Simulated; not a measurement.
# SiC (Moissanite): convergence and level of theory in optics

How far do the settings move the optical read-outs of SiC (Moissanite)?

Method: DFT, PBE, plane-wave PAW, default files, scalar-relativistic, independent-particle optical response without local fields.

## Step 1: Starting point

Symmetry: P6_3mc, No. 186, hexagonal system. Conventional cell: a = 3.076 Å, b = 3.076 Å, c = 5.048 Å, α = 90.00°, β = 90.00°, γ = 120.00°. Nearest to Si lie 4 C at 1.87 to 1.94 Å. C has 4 Si at 1.87 to 1.94 Å nearest. Farther neighbours are not listed.

## Step 2: Spectrum

With the density converged, the vertical transitions are summed over the zone.

The input, input.yaml:

```yaml
crystal:
  lattice:
    - [3.076, 0.0, 0.0]
    - [-1.538, 2.663894142, 0.0]
    - [0.0, 0.0, 5.048]
  atoms:
    - { symbol: Si, position: [0.6666666667, 0.3333333333, 0.5] }
    - { symbol: Si, position: [0.3333333333, 0.6666666667, 0.0] }
    - { symbol: C, position: [0.6666666667, 0.3333333333, 0.885] }
    - { symbol: C, position: [0.3333333333, 0.6666666667, 0.385] }
kpoints:
  mp_grid: { grid: [8, 8, 5] }
scf:
  occupations: { method: fixed }
hamiltonian:
  xc: pbe
  pseudopotentials: { kind: paw }
output:
  optics:
    e_range: [0, 22]
    de: 0.05
    sigma: 0.1
    nscf_kmesh: { grid: [12, 12, 6] }
    bands: { spectra_wanted_up_to: 22 }
```

Command:

```
dft run input.yaml --threads 4 --pin off --max-ram 8192MiB --backend cpu --events-out ev --progress --plain --runs-dir out
```

Numbers of over 12 decimals in the logs are rounded to 6 here.

The program printed:

```text
[...]
Crystal: 4 atoms, lattice volume = 41.364 Å³
Basis set: ecut = 420 eV, 785 PW (Γ)
Bands: 12, of which v1, the nominal top of the filled ones, is band 8 counted from 1 (7 counted from 0)
[...]
Space group: P63mc (ITA 186), of the structure as read, at distance tolerance 3.5e-5 Å
k-points: 30 of 320 (time reversal used)
[...]
preconditioner: auto → none  [insulator: Δε(μ)=2.555 eV  Ē_g=11.913 eV  n_scr=2 (ndim 8)  ℏωp=23.1 eV  f_vac=0.000  ε∞_Penn≈4.8]
[...]
SCF 1 converged in 7 iterations: F = -1774.264962 eV  dr2 = 3.56e-12
[...]
SCF converged after 7 iterations
Free energy (F): -1774.264962 eV
[...]
Fermi energy:    9.784197 eV
[...]
(head of the table of spectra)
# eps_inf(xx yy zz) = 7.107005 7.107005 7.666307
# eps_inf_bands = all
# eps_inf_summed_bands(xx yy zz) = 7.079629 7.079629 7.639132
# eps_inf_completed(xx yy zz) = 7.107005 7.107005 7.666307
# k_sum = mesh_cells
# eps2_relative_error = 0.0005
# eps_inf_relative_error = 0.0037
# f_sum_n_eff(xx yy zz) = 13.545640 13.545640 13.464410 of n_electrons = 16.000000
# f_sum_n_eff_momentum_only(xx yy zz) = 15.789522 15.789522 15.806594
# n_bands = 31
# n_bands_set_by = photon_energy
# valid_up_to_ev = 27.462292
# evaluated_top_ev = 46.450000
# all_electron_strengths = true
# band_completion = completed
# lanczos_steps = 10
# wanted_up_to_ev = 22.000000
# change_inside_cells = 0.0022 (estimated)
```

The job ended after 11 s (4 threads of Intel Xeon Platinum 8559C (Emerald Rapids), shared host; peak memory 0.73 GiB).

This step gave:

```
electronic dielectric constant ε∞, mean over x, y and z (by symmetry where fewer were run) : 7.293
absorption onset, first axis (α over 10⁴ cm⁻¹, or the direct gap if that lies higher)      : 4.678 eV
main peak of Im epsilon, first axis                                                        : 6.505 eV
least direct gap on the mesh                                                               : 4.079 eV
bands summed                                                                               : 31
spectra valid up to                                                                        : 27.46 eV
program's estimate of the k-sum error in Im epsilon                                        : 0.05 %
electrons in the f-sum                                                                     : 13.55
```

The Im ε has structure finer than the step of the table below, so its rows give means over 0.5 eV, whole bins alone (the curve runs from 0 to 22 eV). Peaks (eV: height): E ∥ x or y 6.50: 21.8; E ∥ z 6.50: 22.0, 7.35: 19.3.

Im ε against photon energy; means over each step:

| photon energy (eV) | E ∥ x or y | E ∥ z |
| --- | --- | --- |
| 4.0 | 5.5e-5 | 2.4e-5 |
| 4.5 | 0.0562 | 0.272 |
| 5.0 | 1.51 | 7.48 |
| 5.5 | 4.39 | 11.1 |
| 6.0 | 14.4 | 16.2 |
| 6.5 | 21.4 | 20.1 |
| 7.0 | 18.0 | 14.4 |
| 7.5 | 12.4 | 17.1 |
| 8.0 | 12.9 | 11.8 |
| 8.5 | 11.8 | 9.54 |
| 9.0 | 10.0 | 8.94 |
| 9.5 | 7.89 | 6.17 |
| 10.0 | 6.04 | 5.04 |
| 10.5 | 4.73 | 4.34 |
| 11.0 | 3.84 | 3.66 |
| 11.5 | 3.38 | 3.16 |
| 12.0 | 2.90 | 2.72 |
| 12.5 | 2.42 | 2.34 |
| 13.0 | 2.05 | 1.94 |
| 13.5 | 1.72 | 1.62 |
| 14.0 | 1.42 | 1.32 |
| 14.5 | 1.22 | 1.10 |
| 15.0 | 1.06 | 0.914 |
| 15.5 | 0.904 | 0.796 |
| 16.0 | 0.776 | 0.694 |
| 16.5 | 0.655 | 0.626 |
| 17.0 | 0.560 | 0.580 |
| 17.5 | 0.488 | 0.518 |
| 18.0 | 0.425 | 0.445 |
| 18.5 | 0.385 | 0.379 |
| 19.0 | 0.336 | 0.336 |
| 19.5 | 0.268 | 0.326 |
| 20.0 | 0.232 | 0.306 |
| 20.5 | 0.215 | 0.302 |
| 21.0 | 0.196 | 0.277 |
| 21.5 | 0.185 | 0.243 |

## Step 3: Sum at the mesh points, 12×12×6

Without k·p interpolation the sum runs over the mesh points alone, as most programs do it; it is cheaper and noisier.

Edit input.yaml of step 2 so:

```diff
@@ -23,2 +23,3 @@
     nscf_kmesh: { grid: [12, 12, 6] }
+    kdotp_interpolation: "off"
     bands: { spectra_wanted_up_to: 22 }
```

The program printed:

```text
[...]
Crystal: 4 atoms, lattice volume = 41.364 Å³
Basis set: ecut = 420 eV, 785 PW (Γ)
Bands: 12, of which v1, the nominal top of the filled ones, is band 8 counted from 1 (7 counted from 0)
[...]
k-points: 30 of 320 (time reversal used)
[...]
SCF 1 converged in 7 iterations: F = -1774.264962 eV  dr2 = 3.56e-12
[...]
SCF converged after 7 iterations
Free energy (F): -1774.264962 eV
[...]
Fermi energy:    9.784197 eV
[...]
(head of the table of spectra)
# eps_inf(xx yy zz) = 7.111972 7.111972 7.667247
# eps_inf_bands = all
# eps_inf_summed_bands(xx yy zz) = 7.084597 7.084597 7.640072
# eps_inf_completed(xx yy zz) = 7.111972 7.111972 7.667247
# k_sum = mesh_points (output.optics.kdotp_interpolation: off)
# eps_inf_relative_error = 0.0038
# f_sum_n_eff(xx yy zz) = 13.545673 13.545673 13.466528 of n_electrons = 16.000000
# f_sum_n_eff_momentum_only(xx yy zz) = 15.791237 15.791237 15.807313
# n_bands = 31
# n_bands_set_by = photon_energy
# valid_up_to_ev = 27.462292
# evaluated_top_ev = 46.450000
# all_electron_strengths = true
# band_completion = completed
# lanczos_steps = 9
# wanted_up_to_ev = 22.000000
```

It took 2.6 s on 4 threads; peak memory 0.41 GiB; 9 s of CPU time.

Numbers from this step:

```
electronic dielectric constant ε∞, mean over x, y and z (by symmetry where fewer were run) : 7.297
```

The sum runs over mesh points 0.21 Å⁻¹ apart with no interpolation, so peaks are partly noise of the mesh and static values carry its error.

The Im ε, E ∥ x or y has structure finer than the step of the table below, so its rows give means over 1 eV, whole bins alone (the curve runs from 0 to 22 eV). Peaks (eV: height): base run 6.5: 21.8; sum at the mesh points, 12×12×6 6.0: 20.5, 6.2: 25.3, 6.8: 18.8, 7.3: 22.5, 8.1: 14.5, 9.1: 12.2, 10.7: 6.50.

The runs together, line E ∥ x or y. The Im ε, E ∥ x or y by photon energy; means over each step:

```
photon energy (eV)  base run  sum at the mesh points, 12×12×6
                 3         0                                0
                 4    9.7e-4                          0.00337
                 5      1.64                             1.55
                 6      13.9                             14.6
                 7      17.3                             17.3
                 8      12.7                             12.3
                 9      9.90                             9.83
                10      6.11                             5.56
                11      3.89                             4.54
                12      2.89                             2.74
                13      2.06                             2.00
                14      1.44                             1.53
                15      1.06                             1.05
                16     0.776                            0.780
                17     0.562                            0.545
                18     0.428                            0.423
                19     0.333                            0.368
                20     0.233                            0.217
                21     0.199                            0.190
```

ε∞ hardly moves (7.293 to 7.297) and the least direct gap stays at 4.08 eV, in 23 % of the base run's time.

## Step 4: Norm-conserving files

Norm-conserving potentials need a higher cutoff and treat the core region otherwise than PAW, so they check the potentials.

This step: DFT, PBE, plane waves, norm-conserving files, scalar-relativistic, independent-particle optical response without local fields.

Edit input.yaml of step 3 so:

```diff
@@ -16,3 +16,3 @@
   xc: pbe
-  pseudopotentials: { kind: paw }
+  pseudopotentials: { kind: nc }
 output:
@@ -23,3 +23,2 @@
     nscf_kmesh: { grid: [12, 12, 6] }
-    kdotp_interpolation: "off"
     bands: { spectra_wanted_up_to: 22 }
```

The program printed:

```text
[...]
Crystal: 4 atoms, lattice volume = 41.364 Å³
Basis set: ecut = 1115.666836 eV, 3465 PW (Γ)
Bands: 12, of which v1, the nominal top of the filled ones, is band 8 counted from 1 (7 counted from 0)
[...]
k-points: 30 of 320 (time reversal used)
[...]
SCF 1 converged in 7 iterations: F = -559.063082 eV  dr2 = 4.40e-8
[...]
SCF converged after 7 iterations
Free energy (F): -559.063082 eV
[...]
Fermi energy:    9.802900 eV
[...]
(head of the table of spectra)
# eps_inf(xx yy zz) = 7.103203 7.103203 7.664793
# eps_inf_bands = all
# eps_inf_summed_bands(xx yy zz) = 7.078518 7.078518 7.640173
# eps_inf_completed(xx yy zz) = 7.103203 7.103203 7.664793
# k_sum = mesh_cells
# eps2_relative_error = 0.0005
# eps_inf_relative_error = 0.0037
# f_sum_n_eff(xx yy zz) = 13.448301 13.448301 13.390280 of n_electrons = 16.000000
# f_sum_n_eff_momentum_only(xx yy zz) = 15.564584 15.564584 15.534870
# n_bands = 31
# n_bands_set_by = photon_energy
# valid_up_to_ev = 27.471404
# evaluated_top_ev = 46.500000
# band_completion = completed
# lanczos_steps = 16
# wanted_up_to_ev = 22.000000
# change_inside_cells = 0.0021 (estimated)
```

Elapsed: 16 s, on 4 threads; peak memory 0.92 GiB; 60 s of CPU time.

Read-outs, printed or worked out from the files:

* electronic dielectric constant ε∞, mean over x, y and z (by symmetry where fewer were run): 7.290
* absorption onset, first axis (α over 10⁴ cm⁻¹, or the direct gap if that lies higher): 4.671 eV
* main peak of Im epsilon, first axis: 6.503 eV
* least direct gap on the mesh: 4.069 eV
* spectra valid up to: 27.47 eV
* electrons in the f-sum: 13.45

The runs together, line E ∥ x or y. The Im ε, E ∥ x or y by photon energy; read off at these points:

```
photon energy (eV)  base run  norm-conserving files
               4.0         0                      0
               5.0      1.45                   1.48
               6.0      14.8                   15.0
               6.5      21.8                   21.9
               7.0      19.2                   19.1
               8.0      13.3                   13.3
               9.0      9.97                   9.91
              10.0      6.00                   5.95
              11.0      3.83                   3.80
              12.0      2.90                   2.87
              13.0      2.04                   2.02
              14.0      1.42                   1.41
              15.0      1.07                   1.06
              16.0     0.776                  0.771
              17.0     0.560                  0.556
              18.0     0.424                  0.422
              19.0     0.338                  0.337
              20.0     0.232                  0.232
              21.0     0.195                  0.193
              22.0     0.201                  0.199
```

ε∞ stays at 7.29, the least direct gap goes from 4.08 to 4.07 eV, the onset hardly moves (4.678 to 4.671 eV) and the main peak stays at 6.50 eV, at 1.4 times the base run's time.

## Step 5: Cost and result

Times are for 4 threads of Intel Xeon Platinum 8559C (Emerald Rapids), shared host. Results by setting:

```
no.                                                run  electronic dielectric constant ε∞, mean over x, y and z (by symmetry where fewer were run)  least direct gap on the mesh (eV)   time  memory (GiB)
  1                                           spectrum                                                                                       7.293                              4.079   11 s          0.73
  2  sum at the mesh points, 12×12×6 (k not converged)                                                                                       7.297                              4.079  2.6 s          0.41
  3                              norm-conserving files                                                                                       7.290                              4.069   16 s          0.92
```

## Step 6: Results

| Property | Result |
| --- | --- |
| electronic dielectric constant ε∞, mean over x, y and z (by symmetry where fewer were run) (independent particles) | 7.29 |
| absorption onset, first axis (α over 10⁴ cm⁻¹, or the direct gap if that lies higher) | 4.68 eV |
| main peak of Im epsilon, first axis | 6.50 eV |

In words: ε∞ changes by under 1 % in “sum at the mesh points, 12×12×6” and “norm-conserving files”. The absorption coefficient passes 10⁴ cm⁻¹ only at 4.68 eV, 0.60 eV above the least direct gap: the lowest transitions are weak or forbidden for this polarisation, or few states take part. Excitons and phonon-assisted transitions are missing, and so are local fields; PBE gaps are as a rule too small, which pulls the onset down and ε∞ up. In the base run ε includes the program's bounded estimate of what the bands above those summed add.

[Logs are printed without paths, hosts, clocks, repeated set-up lines and the standing remarks that a program may print on its own settings, such as how far it seeks lower states.]

[Hosts, paths, dates, database ids (printed as entryN), source tags and the programs' standing remarks are cut or masked in the printed files.]
